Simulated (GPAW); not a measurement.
# Dielectric function and optical constants of NaF (Villiaumite), part 2 of 2

Aim: the dielectric function of NaF (Villiaumite), and the optical constants that follow from it.

GPAW 26.7.0; DFT, PBE, plane-wave PAW (GPAW data sets), scalar-relativistic, RPA, optical limit.

So far. Step 2 (Ground state): There is a gap, 6.30 eV on this mesh (points off the mesh can give less), so no carriers' term is needed.

## Step 4: Dielectric function, RPA (continued)

The Im ε, E ∥ x has structure finer than the step of the table below, so its rows give means over 0.5 eV, whole bins alone (the curve runs from 0 to 14.0 eV). Peaks (eV: height): 8.52: 0.822, 11.25: 1.01.

Values under the direct gap are tails of Lorentzian lines. Im ε, E ∥ x against photon energy; means over each step:

| photon energy (eV) | Im ε, E ∥ x |
| --- | --- |
| 0.5 | 7.5e-4 |
| 1.0 | 0.00152 |
| 1.5 | 0.00235 |
| 2.0 | 0.00327 |
| 2.5 | 0.00433 |
| 3.0 | 0.00561 |
| 3.5 | 0.00722 |
| 4.0 | 0.00936 |
| 4.5 | 0.0124 |
| 5.0 | 0.0174 |
| 5.5 | 0.0274 |
| 6.0 | 0.0631 |
| 6.5 | 0.264 |
| 7.0 | 0.472 |
| 7.5 | 0.557 |
| 8.0 | 0.602 |
| 8.5 | 0.694 |
| 9.0 | 0.635 |
| 9.5 | 0.786 |
| 10.0 | 0.701 |
| 10.5 | 0.863 |
| 11.0 | 0.881 |
| 11.5 | 0.904 |
| 12.0 | 0.739 |
| 12.5 | 0.641 |
| 13.0 | 0.611 |
| 13.5 | 0.904 |

Table of Re ε, E ∥ x by photon energy:

photon energy (eV), Re ε, E ∥ x and a bar from the least value:
```
      0.0       1.76 ##########
      0.5       1.76 ##########
      1.0       1.77 ###########
      1.5       1.77 ###########
      2.0       1.78 ###########
      2.5       1.79 ############
      3.0       1.81 ############
      3.5       1.83 #############
      4.0       1.86 ##############
      4.5       1.89 ###############
      5.0       1.94 #################
      5.5       2.01 ####################
      6.0       2.13 ########################
      6.5       2.30 ##############################
      7.0       2.25 ############################
      7.5       2.19 ##########################
      8.0       2.00 ###################
      8.5       2.04 ####################
      9.0       1.83 #############
      9.5       1.86 ##############
     10.0       1.82 #############
     10.5       1.81 ############
     11.0       1.73 #########
     11.5       1.47 
     12.0       1.47 
     12.5       1.51 #
     13.0       1.70 ########
     13.5       1.98 ##################
```

The reflectivity at normal incidence, E ∥ x has structure finer than the step of the table below, so its rows give means over 0.5 eV, whole bins alone (the curve runs from 0 to 14.0 eV). Peaks (eV: height): 7.04: 4.57, 7.55: 4.54, 8.45: 4.65, 9.42: 4.51, 10.52: 4.43, 11.18: 4.58.

Table of reflectivity at normal incidence, E ∥ x by photon energy; means over each step:

| photon energy (eV) | reflectivity at normal incidence, E ∥ x (%) |
| --- | --- |
| 0.5 | 1.98 |
| 1.0 | 1.99 |
| 1.5 | 2.02 |
| 2.0 | 2.05 |
| 2.5 | 2.10 |
| 3.0 | 2.17 |
| 3.5 | 2.25 |
| 4.0 | 2.37 |
| 4.5 | 2.51 |
| 5.0 | 2.71 |
| 5.5 | 3.01 |
| 6.0 | 3.54 |
| 6.5 | 4.21 |
| 7.0 | 4.29 |
| 7.5 | 4.20 |
| 8.0 | 3.82 |
| 8.5 | 4.11 |
| 9.0 | 3.55 |
| 9.5 | 4.07 |
| 10.0 | 3.59 |
| 10.5 | 4.19 |
| 11.0 | 4.05 |
| 11.5 | 3.77 |
| 12.0 | 2.88 |
| 12.5 | 2.52 |
| 13.0 | 2.87 |
| 13.5 | 4.80 |

The Im ε, E ∥ x has structure finer than the step of the table below, so its rows give means over 0.5 eV, whole bins alone (the curve runs from 0 to 14.0 eV). Peaks (eV: height): without local fields 8.52: 0.857, 11.25: 1.13; with local fields 8.52: 0.822, 11.25: 1.01.

Values under the direct gap are tails of Lorentzian lines. The Im ε, E ∥ x by photon energy; means over each step:

| photon energy (eV) | without local fields | with local fields |
| --- | --- | --- |
| 0.5 | 8.1e-4 | 7.5e-4 |
| 1.0 | 0.00164 | 0.00152 |
| 1.5 | 0.00254 | 0.00235 |
| 2.0 | 0.00353 | 0.00327 |
| 2.5 | 0.00466 | 0.00433 |
| 3.0 | 0.00603 | 0.00561 |
| 3.5 | 0.00773 | 0.00722 |
| 4.0 | 0.00999 | 0.00936 |
| 4.5 | 0.0132 | 0.0124 |
| 5.0 | 0.0184 | 0.0174 |
| 5.5 | 0.0287 | 0.0274 |
| 6.0 | 0.0650 | 0.0631 |
| 6.5 | 0.269 | 0.264 |
| 7.0 | 0.482 | 0.472 |
| 7.5 | 0.571 | 0.557 |
| 8.0 | 0.622 | 0.602 |
| 8.5 | 0.723 | 0.694 |
| 9.0 | 0.667 | 0.635 |
| 9.5 | 0.835 | 0.786 |
| 10.0 | 0.756 | 0.701 |
| 10.5 | 0.943 | 0.863 |
| 11.0 | 0.978 | 0.881 |
| 11.5 | 1.01 | 0.904 |
| 12.0 | 0.842 | 0.739 |
| 12.5 | 0.752 | 0.641 |
| 13.0 | 0.762 | 0.611 |
| 13.5 | 1.23 | 0.904 |

The refractive index n and extinction k by photon energy:

| photon energy (eV) | n | k |
| --- | --- | --- |
| 0.0 | 1.33 | 0 |
| 0.5 | 1.33 | 2.8e-4 |
| 1.0 | 1.33 | 5.7e-4 |
| 1.5 | 1.33 | 8.8e-4 |
| 2.0 | 1.33 | 0.00122 |
| 2.5 | 1.34 | 0.00161 |
| 3.0 | 1.35 | 0.00208 |
| 3.5 | 1.35 | 0.00266 |
| 4.0 | 1.36 | 0.00342 |
| 4.5 | 1.38 | 0.00449 |
| 5.0 | 1.39 | 0.00619 |
| 5.5 | 1.42 | 0.00942 |
| 6.0 | 1.46 | 0.0192 |
| 6.5 | 1.52 | 0.0949 |
| 7.0 | 1.51 | 0.162 |
| 7.5 | 1.49 | 0.185 |
| 8.0 | 1.43 | 0.216 |
| 8.5 | 1.45 | 0.276 |
| 9.0 | 1.37 | 0.231 |
| 9.5 | 1.40 | 0.310 |
| 10.0 | 1.37 | 0.249 |
| 10.5 | 1.39 | 0.328 |
| 11.0 | 1.35 | 0.303 |
| 11.5 | 1.27 | 0.363 |
| 12.0 | 1.25 | 0.307 |
| 12.5 | 1.25 | 0.255 |
| 13.0 | 1.32 | 0.222 |
| 13.5 | 1.44 | 0.292 |

Optical constants at common wavelengths, from n + ik = √ε:

| wavelength (nm) | n | k | R (%) | 1/α |
| --- | --- | --- | --- | --- |
| 1550 | 1.33 | 0.000 | 2.0 | 272 µm |
| 800 | 1.33 | 0.001 | 2.0 | 70 µm |
| 633 | 1.33 | 0.001 | 2.1 | 42 µm |
| 532 | 1.34 | 0.001 | 2.1 | 29 µm |
| 450 | 1.34 | 0.002 | 2.1 | 19 µm |
| 308 | 1.36 | 0.003 | 2.4 | 7.1 µm |
| 248 | 1.39 | 0.006 | 2.7 | 3.2 µm |

Below the direct gap, k and the depth come from the tails of the Lorentzian lines, not from transitions.

## Step 5: What came out

```json
{
  "electronic dielectric constant ε∞, mean over x, y and z (by symmetry where fewer were run) (RPA)": "1.76"
}
```

**Reading.** At this level (PBE, RPA) NaF has ε∞ = 1.76 and n = 1.33 at 1550 nm. On the mesh the gap is 6.30 eV and the least direct gap 6.30 eV. Local fields change the static value along x from 1.82 to 1.76 (-3 %). Distinct maxima of Im ε, read by a parabola through the highest points, lie at 8.54 eV (0.83), 9.50 eV (0.87), 10.55 eV (0.92) and 11.24 eV (1.0). Excitons and phonon-assisted transitions are missing; PBE gaps are as a rule too small, which pulls the onset down and ε∞ up. The sum runs over mesh points, so small or evenly spaced maxima can still be ripples of the mesh. In this version of GPAW the matrix elements of the optical limit are incomplete, which can lower ε − 1 by up to a tenth where first-row anions or d states rule, and shift it by more in d metals.

Wall times of the underlying runs (GPAW, PBE, NaF, 2 atoms, cutoff 500 eV), all on 1 thread of Arm Neoverse V1, shared host:

| run | k-mesh | local-field cutoff | wall time |
| --- | --- | --- | --- |
| SCF | 8×8×8 | – | 6.7 s |
| states at fixed density | 13×13×13 | – | 29 s |
| dielectric function | 13×13×13 | 50 eV | 6.5 s |

Each time is that of one step. Some steps read the files of earlier runs, which need not all be listed here.

[Machine, clock and banner lines and Python warnings are left out of the logs.]

[Logs are printed without paths, hosts, clocks, repeated set-up lines and the standing remarks that a program may print on its own settings, such as how far it seeks lower states.]

[Hosts, paths, dates, database ids (printed as entryN), source tags and the programs' standing remarks are cut or masked in the printed files.]
